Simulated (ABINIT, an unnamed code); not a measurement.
CsCaBr3 (Pm-3m), treated twice.

Symmetry: Pm-3m, No. 221, cubic system. The conventional cell has a = 5.709 Å, b = 5.709 Å, c = 5.709 Å, α = 90.00°, β = 90.00°, γ = 90.00°. Nearest to Cs lie 12 Br at 4.04 Å. Nearest to Ca lie 6 Br at 2.85 Å. Br has 2 Ca at 2.85 Å and 4 Cs at 4.04 Å nearest. Farther neighbours and most contacts between anions are not listed.

```xyz
5
Lattice="5.7087 0.0000 0.0000 0.0000 5.7087 0.0000 0.0000 0.0000 5.7087" Properties=species:S:1:pos:R:3 pbc="T T T"
Cs    0.0000    0.0000    0.0000
Ca    2.8543    2.8543    2.8543
Br    2.8543    0.0000    2.8543
Br    0.0000    2.8543    2.8543
Br    2.8543    2.8543    0.0000
```

The cell and positions are those that the Materials Project relaxed with its own functionals (PBE, PBE+U or r2SCAN), kept fixed. Spin-orbit coupling is left out unless a run names it.

The first (ABINIT, G0W0 on LDA, norm-conserving files, 2×2×2 mesh, 246 bands, screening to 141.5 eV, Godby-Needs plasmon pole) moved the gap on the mesh from 4.08 eV to 6.33 eV.

Q: What gap does the second give (ABINIT, G0W0 on LDA, norm-conserving files, 2×2×2 mesh, 246 bands, screening to 141.5 eV, contour deformation)?

6.28 eV, that is −0.05 eV from the first. These two treatments agree here; that need not hold for other pole counts or grids.

In the G0W0 run levels were corrected at 2 k points alone, so a gap called «on the mesh» is the least over those, and an edge elsewhere would be missed.

The 2×2×2 mesh is coarse for this cell, which bears on the long-range parts of exchange and screening.

Wall times in the study that this comes from, which may hold more runs than are used here (ABINIT, LDA, CsCaBr3, 5 atoms, cutoff 30 Ha), all on 4 MPI ranks of Arm Neoverse V1, shared host:

| run | k-mesh | bands | screening cutoff | frequencies | wall time |
| --- | --- | --- | --- | --- | --- |
| SCF | 4×4×4 | – | – | – | 43 s |
| states at fixed density | 2×2×2 | 631 | – | – | 12 min |
| screening | 2×2×2 | 246 | 5.2 Ha | plasmon pole | 93 s |
| G0W0 self-energy | 2×2×2 | 246 | 5.2 Ha | plasmon pole | 87 s |
| screening | 2×2×2 | 246 | 5.2 Ha | – | 2.7 min |
| G0W0 self-energy | 2×2×2 | 246 | 5.2 Ha | contour deformation | 47 s |

Each time is that of one step. Some steps read the files of earlier runs, which need not all be listed here.

[Paths, hosts, dates, memory and timing lines, banners, echoed tables and standing remarks are left out of the program output.]

[Logs are printed without paths, hosts, clocks, repeated set-up lines and the standing remarks that a program may print on its own settings, such as how far it seeks lower states.]

[Runs of the session that timed out or met a known fault of the program may be left out.]

[Hosts, paths, dates, database ids (printed as entryN), source tags and the programs' standing remarks are cut or masked in the printed files.]

[G0W0 gaps are taken among the corrected bands and points alone; a level outside them can change the order at an edge.]

[Where the unnamed code stands beside ABINIT at settings called matched, ABINIT's density can come from a denser mesh and the files from another edition; pairs whose starting gaps differed by over 0.03 eV were left out, so agreement reads better than it is.]
